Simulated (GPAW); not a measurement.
# Near-edge structure at the I K edge of CsI (Pm-3m)

What does one-electron theory with a core hole give for the I K edge of CsI (Pm-3m)?

Main program and level: GPAW 26.7.0; X-ray absorption from dipole matrix elements to empty bands, plane-wave PAW LDA.

## 1. Set-up

Symmetry: Pm-3m, No. 221, cubic system. The conventional cell has a = 4.567 Å, b = 4.567 Å, c = 4.567 Å, α = 90.00°, β = 90.00°, γ = 90.00°. Cs has 8 I at 3.95 Å nearest. Nearest to I lie 8 Cs at 3.95 Å. Farther neighbours and most contacts between anions are not listed.

As a file:

```
Cs I
1.0
     4.56670    0.00000    0.00000
     0.00000    4.56670    0.00000
     0.00000    0.00000    4.56670
Cs I
1 1
Direct
  0.00000 0.00000 0.00000
  0.50000 0.50000 0.50000
```

## 2. Ground state of the crystal

A plain self-consistent run shows whether there is a gap, which decides the set-up of the core-hole run.

The input, scf.py:

```python
import numpy as np
from ase import Atoms
from ase.parallel import parprint, paropen
from gpaw import GPAW, PW, FermiDirac, Mixer, MixerDif, setup_paths
from gpaw.test import gen
setup_paths.insert(0, '.')
gen('I', name='nch1s', xcname='LDA', corehole=(1, 0, 0), write_xml=True)
from gpaw.mpi import world
world.barrier()

atoms = Atoms('CsI',
    cell=[[4.5667, 0, 0],
     [0, 4.5667, 0],
     [0, 0, 4.5667]],
    scaled_positions=[[0, 0, 0],
     [0.5, 0.5, 0.5]],
    pbc=True)
atoms.calc = calc = GPAW(legacy_gpaw=True, mode=PW(430, force_complex_dtype=True), xc='LDA', setups={1: 'nch1s'},
    kpts={'size': (6, 6, 6), 'gamma': True}, occupations=FermiDirac(0.05),
    charge=0, mixer=Mixer(0.1, 5, 50), maxiter=150,
    convergence={'density': 0.0001, 'eigenstates': 1e-6}, txt='scf.txt')
energy = atoms.get_potential_energy() + calc.get_reference_energy()
ef = calc.get_fermi_level()
out = dict(energy=energy, fermi=ef, forces=atoms.get_forces().tolist())
parprint(f'all-electron energy {energy:.4f} eV, Fermi level {ef:.4f} eV')
ev = np.array([[calc.get_eigenvalues(k, s) for k in range(len(calc.get_ibz_k_points()))] for s in range(calc.get_number_of_spins())])
out['homo'], out['lumo'], out['counts'] = ev[ev < ef].max(), ev[ev > ef].min(), sorted(set((ev < ef).sum((0, 2)).tolist()))
out['filled'] = (ev[:, 0] < ef).sum(1).tolist()
import json
with paropen('out.json', 'w') as f:
    json.dump(out, f)
```

Command:

```
OMP_NUM_THREADS=1 mpirun -n 4 gpaw python scf.py
```

Numbers of over 12 decimals in the logs are rounded to 6 here.

What it wrote:

```text
Input parameters:
  convergence: {density: 0.0001,
                eigenstates: 1e-06}
  kpts: {gamma: True,
         size: (6, 6, 6)}
  maxiter: 150
  mixer: {backend: pulay,
          beta: 0.1,
          method: separate,
          nmaxold: 5,
          weight: 50}
  mode: {ecut: 430.0,
         force_complex_dtype: True,
         name: pw}
  occupations: {fixmagmom: False,
                name: fermi-dirac,
                width: 0.05}
  setups: {1: nch1s}

Initialize ...

[... PAW data sets ...]

Reference energy: -405017.750490  # eV

Spin-paired calculation

[... convergence settings ...]
Symmetries present (total): 48
  [... symmetry matrices ...]

216 k-points: 6 x 6 x 6 Monkhorst-Pack grid + [1/12,1/12,1/12]
20 k-points in the irreducible part of the Brillouin zone
       k-points in crystal coordinates                weights
   0:     0.00000000    0.00000000    0.00000000          1/216
   1:     0.16666667    0.00000000    0.00000000          6/216
   2:     0.16666667    0.16666667    0.00000000         12/216
   3:     0.16666667    0.16666667    0.16666667          8/216
   4:     0.33333333    0.00000000    0.00000000          6/216
   5:     0.33333333    0.16666667    0.00000000         24/216
   6:     0.33333333    0.16666667    0.16666667         24/216
   7:     0.33333333    0.33333333    0.00000000         12/216
   8:     0.33333333    0.33333333    0.16666667         24/216
   9:     0.33333333    0.33333333    0.33333333          8/216
          ...
  19:     0.50000000    0.50000000    0.50000000          1/216

Wave functions: Plane wave expansion
  Cutoff energy: 430.000 eV
  Number of coefficients (min, max): 1904, 1956
  Pulay-stress correction: 0.000000 eV/Ang^3 (de/decut=0.000000)
  Using FFTW library
  Wavefunction extrapolation:
    Improved wavefunction reuse through dual PAW basis

Occupation numbers: Fermi-Dirac:
  width: 0.0500  # eV

Eigensolver
   Davidson(niter=2)

Densities:
  Coarse grid: 24*24*24 grid
  Fine grid: 48*48*48 grid
  Total Charge: 0.000000

Density mixing:
  Method: separate
  Backend: pulay
  Linear mixing parameter: 0.1
  old densities: 5
  Width of damping distribution: 1.1
  Damping of long wavelength oscillations: 50

[... Hamiltonian set-up ...]
Number of atoms: 2
Number of atomic orbitals: 9
Number of bands in calculation: 9
Number of valence electrons: 16
Bands to converge: occupied

... initialized

Initializing position-dependent things.

Density initialized from atomic densities
Creating initial wave functions:
  9 bands from LCAO basis set

Positions:
   0 Cs     0.000000    0.000000    0.000000    ( 0.0000,  0.0000,  0.0000)
   1 I      2.283350    2.283350    2.283350    ( 0.0000,  0.0000,  0.0000)

Unit cell:
           periodic     x           y           z      points  spacing
  1. axis:    yes    4.566700    0.000000    0.000000    24     0.1903
  2. axis:    yes    0.000000    4.566700    0.000000    24     0.1903
  3. axis:    yes    0.000000    0.000000    4.566700    24     0.1903

  Lengths:   4.566700   4.566700   4.566700
  Angles:   90.000000  90.000000  90.000000

Effective grid spacing dv^(1/3) = 0.1903

iter:   1    -6.352294
iter:   2    -6.278201   -2.37  -1.26
iter:   3    -6.135130   -2.12  -1.33
iter:   4    -6.123109   -2.81  -1.60
iter:   5    -6.120581   -3.15  -1.76
iter:   6    -6.118465c  -4.11  -2.25
iter:   7    -6.118386c  -3.73  -2.46
iter:   8    -6.117923c  -4.48  -2.53
iter:   9    -6.117977c  -5.14  -3.16
iter:  10    -6.117916c  -5.24  -2.92
iter:  11    -6.117916c  -6.98c -4.07c

Converged after 11 iterations.

Dipole moment: (-0.000000, -0.000000, -0.000000) |e|*Ang

Energy contributions relative to reference atoms: (reference = -405017.750490)

Kinetic:         +5.034300
Potential:       -4.885742
External:        +0.000000
XC:              -6.195990
Entropy (-ST):   -0.000000
Local:           -0.070484
SIC:             +0.000000
--------------------------
Free energy:     -6.117916
Extrapolated:    -6.117916

Showing only first 2 kpts
 Kpt  Band  Eigenvalues  Occupancy
  0     6      2.21859    2.00000
  0     7      2.21859    2.00000
  0     8      5.84235    0.00000

  1     6      2.17967    2.00000
  1     7      2.17967    2.00000
  1     8      6.44945    0.00000

Fermi level: 3.79399

Gap: 3.533 eV
Transition (v -> c):
  (s=0, k=16, n=7, [0.50, 0.50, 0.00]) -> (s=0, k=0, n=8, [0.00, 0.00, 0.00])
Direct/indirect transitions are different
Direct gap: 3.624 eV
Transition at: (s=0, k=0, n=7, [0.00, 0.00, 0.00])

Forces in eV/Ang:
  0 Cs   -0.00000   -0.00000    0.00000
  1 I     0.00000    0.00000    0.00000
Scalar-relativistic atomic LDA calculation for I (Iodine, Z=53)
Core hole in 1s state (1s occupation: 2.0)
750 radial gridpoints.
|------------------------------------------------|
|------------------------------------------------|
[... the atom generator's iteration count ...]

Energy contributions:
-------------------------
Kinetic:    +7449.955612
XC:          -175.139014
Potential: -14381.528657
-------------------------
Total:      -7106.712060

state      eigenvalue         ekin         rmax
-----------------------------------------------
1s^2.0 : -1209.139615  1543.035640        0.018
2s^2.0 :  -186.928855   323.216333        0.099
2p^6.0 :  -168.047964   304.619507        0.079
3s^2.0 :   -37.712101    93.981618        0.286
3p^6.0 :   -31.567703    87.105136        0.280
3d^10.0:   -22.279455    79.604171        0.232
4s^2.0 :    -6.613382    26.829787        0.681
4p^6.0 :    -4.680349    23.091242        0.715
4d^10.0:    -1.849952    16.785462        0.778
5s^2.0 :    -0.647743     4.526909        1.696
5p^5.0 :    -0.266097     2.796681        2.019
-----------------------------------------------
(units: Bohr and Hartree)

Generating PAW setup
Kinetic energy of the core from tauc = 7665.929858056125
Cutoffs:
rc(s)=2.200
rc(p)=2.200
rc(d)=2.200
rc(vbar)=1.980
rc(comp)=2.200
rc(nct)=2.200

Kinetic energy of the core states: 7426.918390
Charge: 0.0
Core electrons: 46.0
Valence electrons: 7.0
Pseudo-core charge: 1.967241
Shape function alpha=2.066
Pseudo-electron charge 9.858615
state    eigenvalue         norm
--------------------------------
5s(2) :    -0.647743     1.314114
*s    :     0.352257
5p(5) :    -0.266097     1.052629
*p    :     0.733903
*d    :     0.000000
--------------------------------

Diagonalizing with gridspacing h=0.050

state   all-electron     PAW
-------------------------------
5s:      -0.647743    -0.648146
5p:      -0.266097    -0.266411
*d:                    0.036048
*f:                    0.073074
-------------------------------
all-electron energy -405023.8684 eV, Fermi level 3.7940 eV
```

Run time: 5.4 s. Hardware: 4 MPI ranks of Intel Xeon Platinum 8488C (Sapphire Rapids), shared host; peak memory 0.16 GiB.

The mesh shows a gap of 3.53 eV, so the hole is first treated in a charged cell, without the excited electron.

## 3. Spectrum without a core hole, I atom 2

Without a hole the spectrum is the empty density of states of the right symmetry on the absorber, weighted by matrix elements. It needs only the small cell and serves as the baseline. The data set with a hole of occupation 0 only carries the core orbital.

The absorber has 8 Cs at 3.95 Å (cubic, site symmetry m-3m).

The input, xas.py:

```python
import numpy as np
from ase import Atoms
from ase.parallel import parprint, paropen
from gpaw import GPAW, PW, FermiDirac, Mixer, MixerDif, setup_paths
from gpaw.test import gen
setup_paths.insert(0, '.')
gen('I', name='nch1s', xcname='LDA', corehole=(1, 0, 0), write_xml=True)
from gpaw.mpi import world
world.barrier()

atoms = Atoms('CsI',
    cell=[[4.5667, 0, 0],
     [0, 4.5667, 0],
     [0, 0, 4.5667]],
    scaled_positions=[[0, 0, 0],
     [0.5, 0.5, 0.5]],
    pbc=True)
atoms.calc = calc = GPAW(legacy_gpaw=True, mode=PW(430, force_complex_dtype=True), xc='LDA', setups={1: 'nch1s'},
    kpts={'size': (6, 6, 6), 'gamma': True}, occupations=FermiDirac(0.02),
    charge=0, mixer=Mixer(0.1, 5, 50), maxiter=150,
    convergence={'density': 0.0001, 'eigenstates': 1e-6}, txt='scf.txt')
energy = atoms.get_potential_energy() + calc.get_reference_energy()
ef = calc.get_fermi_level()
out = dict(energy=energy, fermi=ef, forces=atoms.get_forces().tolist())
parprint(f'all-electron energy {energy:.4f} eV, Fermi level {ef:.4f} eV')
ev = np.array([[calc.get_eigenvalues(k, s) for k in range(len(calc.get_ibz_k_points()))] for s in range(calc.get_number_of_spins())])
out['homo'], out['lumo'], out['counts'] = ev[ev < ef].max(), ev[ev > ef].min(), sorted(set((ev < ef).sum((0, 2)).tolist()))
out['filled'] = (ev[:, 0] < ef).sum(1).tolist()

from ase.units import Ha
from gpaw.xas import dipole_matrix_elements
nb = int(calc.get_number_of_electrons() / 2) + 60
top, nb = nb, nb + 8 + nb // 12
nscf = calc.fixed_density(kpts={'size': (4, 4, 4), 'gamma': True}, nbands=nb,
    convergence={'bands': top, 'eigenstates': 5e-3}, maxiter=60, txt='nscf.txt')
cell = atoms.cell.array
ops = [cell.T @ U.T @ np.linalg.inv(cell.T) for U in nscf.wfs.kd.symmetry.op_scc]
filled = [8]  # bands filled in the ground state, by spin
E = np.arange(-25, 34, 0.1)
fwhm = np.interp(E, [4, 25], [10.6, 10.6])
Y, X, zero, highest = 0, 0, 1e9, 1e9
for spin in range(nscf.get_number_of_spins()):
    wfs = nscf.wfs
    mine = wfs.bd.get_slice()  # this rank's bands
    A = dipole_matrix_elements(wfs.setups[1])
    eps = np.zeros((wfs.kd.nibzkpts, nb))
    d = np.zeros((3, A.shape[1], wfs.kd.nibzkpts, nb), complex)
    for kpt in wfs.kpt_u:
        if kpt.s == spin and 1 in kpt.P_ani:
            eps[kpt.k, mine] = kpt.eps_n * Ha
            d[:, :, kpt.k, mine] = (kpt.weight * wfs.nspins / 2) ** 0.5 * np.inner(A, kpt.P_ani[1])
    world.sum(eps)
    world.sum(d)
    T = np.einsum('amkn,bmkn->abkn', d, d.conj()).real
    T = sum(np.einsum('ai,ijkn,bj->abkn', R, T, R) for R in ops) / len(ops)
    empty = np.ones_like(eps, bool) & (np.arange(nb) >= filled[spin])
    zero, highest = min(zero, eps[empty].min()), min(highest, eps[:, top - 1].min())
    lines = [(eps, T, empty)] if spin == 0 else lines + [(eps, T, empty)]
for eps, T, empty in lines:
    f = np.einsum('aakn->akn', T).reshape(3, -1)
    x = eps.ravel() - zero
    w = np.interp(x, E, fwhm) / 2.35482
    g = np.exp(-0.5 * ((E[:, None] - x) / w) ** 2) / (w * (2 * np.pi) ** 0.5)
    Y = Y + (f * empty.ravel()) @ g.T
    X = X + (f * ~empty.ravel()) @ g.T
out.update(E=E.round(2).tolist(), xas=Y.tolist(), xes=X.tolist(), zero=zero, valid=highest - zero, nk=len(eps), nb=nb)
for i in range(0, len(E), 10):
    parprint(f'{E[i]:7.2f}', *(f'{v:10.3e}' for v in Y[:, i]))
import json
with paropen('out.json', 'w') as f:
    json.dump(out, f)
```

Command:

```
OMP_NUM_THREADS=1 mpirun -n 4 gpaw python xas.py
```

What it wrote:

```text
Input parameters:
  convergence: {density: 0.0001,
                eigenstates: 1e-06}
  kpts: {gamma: True,
         size: (6, 6, 6)}
  maxiter: 150
  mixer: {backend: pulay,
          beta: 0.1,
          method: separate,
          nmaxold: 5,
          weight: 50}
  mode: {ecut: 430.0,
         force_complex_dtype: True,
         name: pw}
  occupations: {fixmagmom: False,
                name: fermi-dirac,
[...]
*p    :     0.733903
*d    :     0.000000
--------------------------------

Diagonalizing with gridspacing h=0.050

state   all-electron     PAW
-------------------------------
5s:      -0.647743    -0.648146
5p:      -0.266097    -0.266411
*d:                    0.036048
*f:                    0.073074
-------------------------------
all-electron energy -405023.8684 eV, Fermi level 3.7940 eV
[...]
32.00  1.170e-08  1.170e-08  1.170e-08
  33.00  1.151e-08  1.151e-08  1.151e-08
[key lines of the parts left out:]
Converged after 11 iterations.
Dipole moment: (-0.000000, -0.000000, -0.000000) |e|*Ang
Free energy:     -6.117916
Fermi level: 3.79399
```

Elapsed: 9 s, on 4 MPI ranks; peak memory 0.19 GiB; 35 s of CPU time.

The I K spectrum, I atom 2, no core hole (energy from the lowest empty level; intensity scaled to a mean of 1 over the first 20 eV):

```csv
E (eV),intensity
-2.00,0.34
-1.25,0.41
-0.50,0.49
0.25,0.58
1.00,0.66
1.75,0.74
2.50,0.82
3.25,0.88
4.00,0.94
4.75,0.98
5.50,1.01
6.25,1.03
7.00,1.05
7.75,1.05
8.50,1.05
9.25,1.05
10.00,1.05
10.75,1.05
11.50,1.05
12.25,1.05
13.00,1.06
13.75,1.06
14.50,1.07
15.25,1.08
16.00,1.08
16.75,1.09
17.50,1.10
18.25,1.10
19.00,1.11
19.75,1.11
20.50,1.12
21.25,1.12
22.00,1.13
22.75,1.13
23.50,1.13
24.25,1.13
25.00,1.13
25.75,1.13
26.50,1.13
27.25,1.12
28.00,1.11
28.75,1.10
29.50,1.09
30.25,1.08
31.00,1.06
```

Main maxima below 25 eV (height): 24.4 eV (1.13). A K edge sees empty p states on the absorber.

The same matrix elements for filled bands give the I K emission of I atom 2 (ground-state approximation; energy from the lowest empty level, largest value 1):

```csv
E (eV),emission
-24.00,0.00
-23.25,0.00
-22.50,0.00
-21.75,0.00
-21.00,0.00
-20.25,0.00
-19.50,0.00
-18.75,0.01
-18.00,0.01
-17.25,0.02
-16.50,0.03
-15.75,0.04
-15.00,0.06
-14.25,0.09
-13.50,0.12
-12.75,0.17
-12.00,0.23
-11.25,0.30
-10.50,0.38
-9.75,0.47
-9.00,0.57
-8.25,0.67
-7.50,0.77
-6.75,0.85
-6.00,0.92
-5.25,0.97
-4.50,1.00
-3.75,0.99
-3.00,0.97
-2.25,0.91
-1.50,0.84
-0.75,0.75
0.00,0.65
0.75,0.55
1.50,0.45
2.25,0.36
3.00,0.28
```

Emission maxima: -4.2 eV (1.00).

## 4. Reference energy of the supercell

The photon energy needs a difference of total energies, so the cell and mesh of the coming hole run are first run without a hole.

Changes to scf.py since step 2:

```diff
@@ -10,11 +10,13 @@
 
-atoms = Atoms('CsI',
-    cell=[[4.5667, 0, 0],
-     [0, 4.5667, 0],
-     [0, 0, 4.5667]],
+atoms = Atoms('Cs2I2',
+    cell=[[4.5667, 0, 4.5667],
+     [0, 4.5667, 4.5667],
+     [0, -4.5667, 4.5667]],
     scaled_positions=[[0, 0, 0],
-     [0.5, 0.5, 0.5]],
+     [0, 0.5, 0.5],
+     [0.5, 0.25, 0.75],
+     [0.5, 0.75, 0.25]],
     pbc=True)
-atoms.calc = calc = GPAW(legacy_gpaw=True, mode=PW(430, force_complex_dtype=True), xc='LDA', setups={1: 'nch1s'},
-    kpts={'size': (6, 6, 6), 'gamma': True}, occupations=FermiDirac(0.05),
+atoms.calc = calc = GPAW(legacy_gpaw=True, mode=PW(430, force_complex_dtype=True), xc='LDA', setups={2: 'nch1s'},
+    kpts={'size': (4, 4, 4), 'gamma': True}, occupations=FermiDirac(0.02),
     charge=0, mixer=Mixer(0.1, 5, 50), maxiter=150,
```

Command:

```
OMP_NUM_THREADS=1 mpirun -n 4 gpaw python scf.py
```

What it wrote:

```text
Input parameters:
  convergence: {density: 0.0001,
                eigenstates: 1e-06}
  kpts: {gamma: True,
         size: (4, 4, 4)}
  maxiter: 150
  mixer: {backend: pulay,
          beta: 0.1,
          method: separate,
          nmaxold: 5,
          weight: 50}
  mode: {ecut: 430.0,
         force_complex_dtype: True,
         name: pw}
  occupations: {fixmagmom: False,
                name: fermi-dirac,
[...]
5s(2) :    -0.647743     1.314114
*s    :     0.352257
5p(5) :    -0.266097     1.052629
*p    :     0.733903
*d    :     0.000000
--------------------------------

Diagonalizing with gridspacing h=0.050

state   all-electron     PAW
-------------------------------
5s:      -0.647743    -0.648146
5p:      -0.266097    -0.266411
*d:                    0.036048
*f:                    0.073074
-------------------------------
all-electron energy -810047.7370 eV, Fermi level 3.7940 eV
[key lines of the parts left out:]
Converged after 11 iterations.
Dipole moment: (-0.000000, 0.000000, -0.000000) |e|*Ang
Free energy:    -12.235981
Fermi level: 3.79398
```

The job ended after 6.4 s (4 MPI ranks; peak memory 0.19 GiB; 24 s of CPU time).

Reference energy: -810047.737 eV with the cores included.

[end of part 1 of 3]

[Banner, clock and machine lines of the logs are left out without a mark of their own.]

[Logs are printed without paths, hosts, clocks, repeated set-up lines and the standing remarks that a program may print on its own settings, such as how far it seeks lower states.]

[Hosts, paths, dates, database ids (printed as entryN), source tags and the programs' standing remarks are cut or masked in the printed files.]

[Lists of maxima count a maximum above −3 eV only where it reaches 4 % of the highest in the window and stands out from its surroundings by 2 % of it (1.5 % where it reaches 55 %); shoulders and weaker maxima are passed over, and of the rest the first, up to two pre-edge ones and the few strongest are named.]
